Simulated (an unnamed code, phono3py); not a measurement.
# CsBr (Pm-3m): solver, mesh and scattering choices in phono3py, part 4 of 5

The second- and third-order constants of CsBr come from an earlier supercell run; what does phono3py make of them?

phono3py 4.10.0; DFT LDA, scalar-relativistic, plane waves, PAW; phono3py on the unnamed code's force constants.

So far, κ at 300 K (W/m/K): step 2 (relaxation-time solution) 1.82; step 15 (solver LBTE) 1.90; step 16 (solver RTA with coherences (SMM19)) 1.85; step 17 (delta function Gaussian, sigma 0.03 THz) 1.87; step 18 (delta function Gaussian, sigma 0.1 THz) 1.63.

The database entry behind the starting cell differs from later determinations by our own check (0.1 to 0.3 % short, probably kX units), so it need not match the best structure at ambient conditions.

## 19. Two-phonon phase space, third order supercell 3×3×3, supercell 6×6×6

The two-phonon density of states counts the channels open to a mode, without matrix elements.

Input file phono3py.yaml:

```yaml
phono3py:
  version: "4.10.0"
  frequency_unit_conversion_factor: 15.633302
  symmetry_tolerance: 1.00000e-05

physical_unit:
  atomic_mass: "AMU"
  length: "angstrom"

space_group:
  type: "Pm-3m"
  number: 221
  Hall_symbol: "-P 4 2 3"

primitive_matrix:
- [  1.000000000000000,  0.000000000000000,  0.000000000000000 ]
- [  0.000000000000000,  1.000000000000000,  0.000000000000000 ]
- [  0.000000000000000,  0.000000000000000,  1.000000000000000 ]

supercell_matrix:
- [   3,   0,   0 ]
- [   0,   3,   0 ]
- [   0,   0,   3 ]

# [primitive_cell block left out]
unit_cell:
  lattice:
  - [     4.139019769900000,     0.000000000000000,     0.000000000000000 ] # a
  - [     0.000000000000000,     4.139019769900000,     0.000000000000000 ] # b
  - [     0.000000000000000,     0.000000000000000,     4.139019769900000 ] # c
  points:
  - symbol: Cs # 1
    coordinates: [  0.000000000000000,  0.000000000000000,  0.000000000000000 ]
    mass: 132.905452
    reduced_to: 1
  - symbol: Br # 2
    coordinates: [  0.500000000000000,  0.500000000000000,  0.500000000000000 ]
    mass: 79.904000
    reduced_to: 2

# [supercell block left out]
phonon_supercell_matrix:
- [   6,   0,   0 ]
- [   0,   6,   0 ]
- [   0,   0,   6 ]

# [phonon_primitive_cell block left out]
# [phonon_supercell block left out]
nac:
  born_effective_charge:
  - # 1 (Cs)
    - [  1.331131348689770,  0.000000000000000,  0.000000000000000 ]
    - [  0.000000000000000,  1.331131348689770,  0.000000000000000 ]
    - [  0.000000000000000,  0.000000000000000,  1.331131348689770 ]
  - # 2 (Br)
    - [ -1.331131348689770,  0.000000000000000,  0.000000000000000 ]
    - [  0.000000000000000, -1.331131348689770,  0.000000000000000 ]
    - [  0.000000000000000,  0.000000000000000, -1.331131348689770 ]
  dielectric_constant:
    - [  3.380489665625677,  0.000000000000000,  0.000000000000000 ]
    - [  0.000000000000000,  3.380489665625677,  0.000000000000000 ]
    - [  0.000000000000000,  0.000000000000000,  3.380489665625676 ]
  unit_conversion_factor: 14.399645
```

Started as:

```sh
$ phono3py phono3py.yaml --mesh 17 17 17 --jdos --gp 0 --num-freq-points 80
```

Log:

```text
[banner, memory and clock lines left out]
Rust backend (phonors) using rayon (8 threads).
Running in phono3py.load mode.
Spglib version 2.8.0
----------------------------- General settings -----------------------------
Run mode: jdos
HDF5 data compression filter: gzip
Crystal structure was read from "phono3py.yaml".
Supercell (dim): [3 3 3]
Phonon supercell (dim-fc2): [6 6 6]
Primitive matrix:
  [1. 0. 0.]
  [0. 1. 0.]
  [0. 0. 1.]
Spacegroup: Pm-3m (221)
Use -v option to watch primitive cell, unit cell, and supercell structures.
NAC parameters were read from "phono3py.yaml".
fc3 was read from "fc3.hdf5".
fc2 was read from "fc2.hdf5".
----------------------------- Force constants ------------------------------
Max drift of fc3: 0.00000000 (yzz) 0.00000000 (yzz) 0.00000000 (yzz)
Max drift of fc2: 0.00000000 (yy) 0.00000000 (yy)
--------------------------- Calculation settings ---------------------------
Non-analytical term correction (NAC): True
NAC unit conversion factor:  14.39964
BZ integration: Tetrahedron-method
Cutoff frequency: 0.01
Number of frequency sampling points: 80
Mesh sampling: [ 17 17 17 ]
Generating grid system ... [ 17 17 17 ]
  PRB 50, 13035(R) (1994), PRB 55, 10355 (1997)
  G-cutoff distance: 1.00, Number of G-points: 305, Lambda: 0.19
--------------------------------- Joint DOS ---------------------------------
Running harmonic phonon calculations...
======================= Grid point 0 (1/1) =======================
q-point: ( 0.00  0.00  0.00)
Number of triplets: 165
Frequency
  -0.000
   0.000
   0.000
   2.450
   2.450
   2.450
Tetrahedron method is used.
Calculations at 80 frequency points are divided into 8 batches.
1/8: [ 1  2  3  4  5  6  7  8  9 10]
2/8: [11 12 13 14 15 16 17 18 19 20]
3/8: [21 22 23 24 25 26 27 28 29 30]
4/8: [31 32 33 34 35 36 37 38 39 40]
5/8: [41 42 43 44 45 46 47 48 49 50]
6/8: [51 52 53 54 55 56 57 58 59 60]
7/8: [61 62 63 64 65 66 67 68 69 70]
8/8: [71 72 73 74 75 76 77 78 79 80]
JDOS is written into "jdos-m171717-g0.dat".
```

It took 6.7 s on 8 threads of Intel Xeon at 2.70GHz, shared host; peak memory 0.25 GiB; 7.3 s of CPU time.

The joint density of states at Gamma has structure finer than the step of the table below, so its rows give means over 0.25 THz, whole bins alone (the curve runs from 0 to 7.1 THz). Peaks (THz: height): absorption class 0.090: 28.4, 0.720: 30.9; decay class 3.420: 21.2, 4.230: 22.5, 4.850: 10.7, 5.390: 9.94.

Table of joint density of states at Gamma by frequency; means over each step:

| frequency (THz) | absorption class (1/THz) | decay class (1/THz) |
| --- | --- | --- |
| 0.25 | 16.6 | 0.00803 |
| 0.50 | 15.9 | 0.0409 |
| 0.75 | 26.4 | 0.106 |
| 1.00 | 18.9 | 0.192 |
| 1.25 | 13.2 | 0.313 |
| 1.50 | 7.60 | 0.482 |
| 1.75 | 3.24 | 0.721 |
| 2.00 | 1.70 | 1.07 |
| 2.25 | 0.922 | 1.60 |
| 2.50 | 0.557 | 2.74 |
| 2.75 | 0.355 | 5.24 |
| 3.00 | 0.197 | 6.51 |
| 3.25 | 0.0521 | 13.1 |
| 3.50 | 0 | 15.1 |
| 3.75 | 0 | 9.40 |
| 4.00 | 0 | 15.4 |
| 4.25 | 0 | 21.0 |
| 4.50 | 0 | 12.2 |
| 4.75 | 0 | 9.68 |
| 5.00 | 0 | 9.00 |
| 5.25 | 0 | 7.62 |
| 5.50 | 0 | 6.11 |
| 5.75 | 0 | 1.82 |
| 6.00 | 0 | 0.647 |
| 6.25 | 0 | 0.263 |
| 6.50 | 0 | 0.181 |
| 6.75 | 0 | 0.123 |

## 20. Without the dipole term, third order supercell 3×3×3, supercell 6×6×6

Dropping the dipole term tests how much its part of the interpolation matters for κ.

phono3py.yaml is that of step 19.

Started as:

```sh
$ phono3py phono3py.yaml --mesh 15 15 15 --br --isotope --nonac --ts 100 300
```

Log:

```text
Rust backend (phonors) using rayon (8 threads).
Running in phono3py.load mode.
Spglib version 2.8.0
----------------------------- General settings -----------------------------
Run mode: conductivity-RTA
HDF5 data compression filter: gzip
Crystal structure was read from "phono3py.yaml".
Supercell (dim): [3 3 3]
Phonon supercell (dim-fc2): [6 6 6]
Primitive matrix:
  [1. 0. 0.]
  [0. 1. 0.]
  [0. 0. 1.]
Spacegroup: Pm-3m (221)
Use -v option to watch primitive cell, unit cell, and supercell structures.
fc3 was read from "fc3.hdf5".
fc2 was read from "fc2.hdf5".
----------------------------- Force constants ------------------------------
Max drift of fc3: 0.00000000 (yzz) 0.00000000 (yzz) 0.00000000 (yzz)
Max drift of fc2: 0.00000000 (yy) 0.00000000 (yy)
--------------------------- Calculation settings ---------------------------
BZ integration: Tetrahedron-method
Temperature:  100.0  300.0
Cutoff frequency: 0.01
Mesh sampling: [ 15 15 15 ]
Generating grid system ... [ 15 15 15 ]
fc3-r2q-transformation over three atoms: True
--------------------------- Phonon calculations ----------------------------
Running harmonic phonon calculations...
-------------------- Lattice thermal conductivity (RTA) --------------------
Running heat capacity calculations...
Running velocity calculations...
Running isotope scattering calculations with tetrahedron method...
======================= Grid point 0 (1/120) =======================
q-point: ( 0.00  0.00  0.00)
Boundary mean free path (millimeter): 1000.000
Mass variance parameters: 0.00e+00 1.56e-04
Number of triplets: 120
Frequency     group velocity (x, y, z)     |gv|
  -0.000   (   0.000    0.000    0.000)    0.000
  -0.000   (   0.000    0.000    0.000)    0.000
   0.000   (   0.000    0.000    0.000)    0.000
   2.450   (   0.000    0.000    0.000)    0.000
   2.450   (   0.000    0.000    0.000)    0.000
   2.450   (   0.000    0.000    0.000)    0.000
======================= Grid point 1 (2/120) =======================
q-point: ( 0.07  0.00  0.00)
Boundary mean free path (millimeter): 1000.000
Mass variance parameters: 0.00e+00 1.56e-04
Number of triplets: 288
Frequency     group velocity (x, y, z)     |gv|
   0.254   (  15.674    0.000    0.000)   15.674
   0.254   (  15.674    0.000    0.000)   15.674
   0.490   (  28.286    0.000    0.000)   28.286
   2.439   (  -1.275    0.000    0.000)    1.275
   2.439   (  -1.275    0.000    0.000)    1.275
   2.744   (  31.600    0.000    0.000)   31.600
[117 grid points left out]
======================= Grid point 1687 (120/120) =======================
q-point: ( 0.47  0.47  0.47)
Boundary mean free path (millimeter): 1000.000
Mass variance parameters: 0.00e+00 1.56e-04
Number of triplets: 344
Frequency     group velocity (x, y, z)     |gv|
   1.854   (   1.881    1.881    1.881)    3.257
   1.868   (   0.759    0.759    0.759)    1.314
   1.868   (   0.759    0.759    0.759)    1.314
   2.601   (   0.151    0.151    0.151)    0.262
   2.601   (   0.151    0.151    0.151)    0.262
   2.609   (  -0.394   -0.394   -0.394)    0.682
=================== End of collection of collisions ===================
----------- Thermal conductivity (W/m-k) with tetrahedron method -----------
#  T(K)        xx         yy         zz         yz         xz         xy
  100.0       5.501      5.501      5.501      0.000      0.000      0.000
  300.0       1.831      1.831      1.831      0.000      0.000      0.000

Thermal conductivity related properties were written into
"kappa-m151515.hdf5".
Summary of calculation was written in "phono3py.yaml".
```

It took 18 s on 8 threads; peak memory 0.25 GiB; 83 s of CPU time.

This step gave:

```yaml
kappa_at_300_k: 1.831 W/m/K
kappa_xx_yy_zz_at_300_k: 1.831, 1.831, 1.831 W/m/K
```

W/m/K. Kappa, by row:

| T (K) | xx | yy | zz | yz | xz | xy |
| --- | --- | --- | --- | --- | --- | --- |
| 100 | 5.501 | 5.501 | 5.501 | 0 | 0 | 0 |
| 300 | 1.831 | 1.831 | 1.831 | 0 | 0 | 0 |

κ at 300 K goes from 1.82 to 1.83 W/(m K). Only the interpolation between the solved wavevectors changes, and the fewer these are, the more it matters.

## 21. A changed mass, third order supercell 3×3×3, supercell 6×6×6

Changing one mass at fixed force constants separates the effect of mass from that of bonding.

phono3py.yaml is that of step 20.

Started as:

```sh
$ phono3py phono3py.yaml --mesh 15 15 15 --br --mass 106.324 79.904 --ts 100 300
```

Log:

```text
[banner, memory and clock lines left out]
Rust backend (phonors) using rayon (8 threads).
Running in phono3py.load mode.
Spglib version 2.8.0
----------------------------- General settings -----------------------------
Run mode: conductivity-RTA
HDF5 data compression filter: gzip
Crystal structure was read from "phono3py.yaml".
Supercell (dim): [3 3 3]
Phonon supercell (dim-fc2): [6 6 6]
Primitive matrix:
  [1. 0. 0.]
  [0. 1. 0.]
  [0. 0. 1.]
Spacegroup: Pm-3m (221)
Use -v option to watch primitive cell, unit cell, and supercell structures.
NAC parameters were read from "phono3py.yaml".
fc3 was read from "fc3.hdf5".
fc2 was read from "fc2.hdf5".
----------------------------- Force constants ------------------------------
Max drift of fc3: 0.00000000 (yzz) 0.00000000 (yzz) 0.00000000 (yzz)
Max drift of fc2: 0.00000000 (yy) 0.00000000 (yy)
--------------------------- Calculation settings ---------------------------
Non-analytical term correction (NAC): True
NAC unit conversion factor:  14.39964
BZ integration: Tetrahedron-method
Temperature:  100.0  300.0
Cutoff frequency: 0.01
Mesh sampling: [ 15 15 15 ]
Generating grid system ... [ 15 15 15 ]
fc3-r2q-transformation over three atoms: True
--------------------------- Phonon calculations ----------------------------
  PRB 50, 13035(R) (1994), PRB 55, 10355 (1997)
  G-cutoff distance: 1.00, Number of G-points: 305, Lambda: 0.19
Running harmonic phonon calculations...
-------------------- Lattice thermal conductivity (RTA) --------------------
Running heat capacity calculations...
Running velocity calculations...
======================= Grid point 0 (1/120) =======================
q-point: ( 0.00  0.00  0.00)
Boundary mean free path (millimeter): 1000.000
Number of triplets: 120
Frequency     group velocity (x, y, z)     |gv|
  -0.000   (   0.000    0.000    0.000)    0.000
   0.000   (   0.000    0.000    0.000)    0.000
   0.000   (   0.000    0.000    0.000)    0.000
   2.562   (   0.000    0.000    0.000)    0.000
   2.562   (   0.000    0.000    0.000)    0.000
   2.562   (   0.000    0.000    0.000)    0.000
======================= Grid point 1 (2/120) =======================
q-point: ( 0.07  0.00  0.00)
Boundary mean free path (millimeter): 1000.000
Number of triplets: 288
Frequency     group velocity (x, y, z)     |gv|
   0.272   (  16.785    0.000    0.000)   16.785
   0.272   (  16.785    0.000    0.000)   16.785
   0.465   (  28.600    0.000    0.000)   28.600
   2.550   (  -1.523    0.000    0.000)    1.523
   2.550   (  -1.523    0.000    0.000)    1.523
   3.692   (  -1.654    0.000    0.000)    1.654
[117 grid points left out]
======================= Grid point 1687 (120/120) =======================
q-point: ( 0.47  0.47  0.47)
Boundary mean free path (millimeter): 1000.000
Number of triplets: 344
Frequency     group velocity (x, y, z)     |gv|
   2.064   (   2.679    2.679    2.679)    4.641
   2.087   (   1.045    1.045    1.045)    1.811
   2.087   (   1.045    1.045    1.045)    1.811
   2.604   (  -0.091   -0.091   -0.091)    0.158
   2.604   (  -0.091   -0.091   -0.091)    0.158
   2.619   (  -1.148   -1.148   -1.148)    1.988
=================== End of collection of collisions ===================
----------- Thermal conductivity (W/m-k) with tetrahedron method -----------
#  T(K)        xx         yy         zz         yz         xz         xy
  100.0       7.252      7.252      7.252      0.000     -0.000      0.000
  300.0       2.420      2.420      2.420      0.000     -0.000      0.000

Thermal conductivity related properties were written into
"kappa-m151515.hdf5".
Summary of calculation was written in "phono3py.yaml".
```

The job ended after 15 s (8 threads; peak memory 0.25 GiB).

Numbers from this step:

```yaml
kappa_at_300_k: 2.42 W/m/K
kappa_xx_yy_zz_at_300_k: 2.42, 2.42, 2.42 W/m/K
```

W/m/K. Kappa, by row:

| T (K) | xx | yy | zz | yz | xz | xy |
| --- | --- | --- | --- | --- | --- | --- |
| 100 | 7.252 | 7.252 | 7.252 | 0 | 0 | 0 |
| 300 | 2.42 | 2.42 | 2.42 | 0 | 0 | 0 |

Without isotope scattering in either run, κ at 300 K goes from 1.82 to 2.42 W/(m K).

## 22. Mass disorder, third order supercell 3×3×3, supercell 6×6×6

A typed mass variance takes the place of the natural one on the sites of one element, as a model of more or less disorder.

phono3py.yaml is that of step 21.

Started as:

```sh
$ phono3py phono3py.yaml --mesh 15 15 15 --br --isotope --mv 0.01 0.0001563 --ts 100 150 200 300 400 500
```

Log:

```text
[banner, memory and clock lines left out]
Rust backend (phonors) using rayon (8 threads).
Running in phono3py.load mode.
Spglib version 2.8.0
----------------------------- General settings -----------------------------
Run mode: conductivity-RTA
HDF5 data compression filter: gzip
Crystal structure was read from "phono3py.yaml".
Supercell (dim): [3 3 3]
Phonon supercell (dim-fc2): [6 6 6]
Primitive matrix:
  [1. 0. 0.]
  [0. 1. 0.]
  [0. 0. 1.]
Spacegroup: Pm-3m (221)
Use -v option to watch primitive cell, unit cell, and supercell structures.
NAC parameters were read from "phono3py.yaml".
fc3 was read from "fc3.hdf5".
fc2 was read from "fc2.hdf5".
----------------------------- Force constants ------------------------------
Max drift of fc3: 0.00000000 (yzz) 0.00000000 (yzz) 0.00000000 (yzz)
Max drift of fc2: 0.00000000 (yy) 0.00000000 (yy)
--------------------------- Calculation settings ---------------------------
Non-analytical term correction (NAC): True
NAC unit conversion factor:  14.39964
BZ integration: Tetrahedron-method
Temperature:  100.0  150.0  200.0  300.0  400.0 ... 500.0
Cutoff frequency: 0.01
Mesh sampling: [ 15 15 15 ]
Generating grid system ... [ 15 15 15 ]
fc3-r2q-transformation over three atoms: True
--------------------------- Phonon calculations ----------------------------
  PRB 50, 13035(R) (1994), PRB 55, 10355 (1997)
  G-cutoff distance: 1.00, Number of G-points: 305, Lambda: 0.19
Running harmonic phonon calculations...
-------------------- Lattice thermal conductivity (RTA) --------------------
Running heat capacity calculations...
Running velocity calculations...
Running isotope scattering calculations with tetrahedron method...
======================= Grid point 0 (1/120) =======================
q-point: ( 0.00  0.00  0.00)
Boundary mean free path (millimeter): 1000.000
Mass variance parameters: 1.00e-02 1.56e-04
Number of triplets: 120
Frequency     group velocity (x, y, z)     |gv|
  -0.000   (   0.000    0.000    0.000)    0.000
   0.000   (   0.000    0.000    0.000)    0.000
   0.000   (   0.000    0.000    0.000)    0.000
   2.450   (   0.000    0.000    0.000)    0.000
   2.450   (   0.000    0.000    0.000)    0.000
   2.450   (   0.000    0.000    0.000)    0.000
======================= Grid point 1 (2/120) =======================
q-point: ( 0.07  0.00  0.00)
Boundary mean free path (millimeter): 1000.000
Mass variance parameters: 1.00e-02 1.56e-04
Number of triplets: 288
Frequency     group velocity (x, y, z)     |gv|
   0.254   (  15.674    0.000    0.000)   15.674
   0.254   (  15.674    0.000    0.000)   15.674
   0.435   (  26.740    0.000    0.000)   26.740
   2.439   (  -1.275    0.000    0.000)    1.275
   2.439   (  -1.275    0.000    0.000)    1.275
   3.531   (  -1.504    0.000    0.000)    1.504
[117 grid points left out]
======================= Grid point 1687 (120/120) =======================
q-point: ( 0.47  0.47  0.47)
Boundary mean free path (millimeter): 1000.000
Mass variance parameters: 1.00e-02 1.56e-04
Number of triplets: 344
Frequency     group velocity (x, y, z)     |gv|
   1.854   (   1.868    1.868    1.868)    3.235
   1.868   (   0.765    0.765    0.765)    1.325
   1.868   (   0.765    0.765    0.765)    1.325
   2.602   (   0.147    0.147    0.147)    0.254
   2.602   (   0.147    0.147    0.147)    0.254
   2.609   (  -0.386   -0.386   -0.386)    0.668
=================== End of collection of collisions ===================
----------- Thermal conductivity (W/m-k) with tetrahedron method -----------
#  T(K)        xx         yy         zz         yz         xz         xy
  100.0       3.099      3.099      3.099      0.000      0.000      0.000
  150.0       2.241      2.241      2.241      0.000      0.000      0.000
  200.0       1.776      1.776      1.776      0.000      0.000      0.000
  300.0       1.275      1.275      1.275      0.000      0.000      0.000
  400.0       1.005      1.005      1.005      0.000      0.000      0.000
  500.0       0.833      0.833      0.833      0.000      0.000      0.000

Thermal conductivity related properties were written into
"kappa-m151515.hdf5".
Summary of calculation was written in "phono3py.yaml".
```

Elapsed: 19 s, on 8 threads; peak memory 0.25 GiB; 88 s of CPU time.

Numbers from this step:

| Item | Value |
| --- | --- |
| κ at 300 K | 1.275 W/m/K |
| κ xx, yy, zz at 300 K | 1.275, 1.275, 1.275 W/m/K |

W/m/K. Kappa, by row:

| T (K) | xx | yy | zz | yz | xz | xy |
| --- | --- | --- | --- | --- | --- | --- |
| 100 | 3.099 | 3.099 | 3.099 | 0 | 0 | 0 |
| 150 | 2.241 | 2.241 | 2.241 | 0 | 0 | 0 |
| 200 | 1.776 | 1.776 | 1.776 | 0 | 0 | 0 |
| 300 | 1.275 | 1.275 | 1.275 | 0 | 0 | 0 |
| 400 | 1.005 | 1.005 | 1.005 | 0 | 0 | 0 |
| 500 | 0.8328 | 0.8328 | 0.8328 | 0 | 0 | 0 |

κ at 300 K goes from 1.82 in the base run to 1.27 W/(m K).

(Part 4 of 5 ends here.)

[Logs are printed without paths, hosts, clocks, repeated set-up lines and the standing remarks that a program may print on its own settings, such as how far it seeks lower states.]

[Hosts, paths, dates, database ids (printed as entryN), source tags and the programs' standing remarks are cut or masked in the printed files.]

[A step with changed settings may run another functional than the one named; its input shows which.]
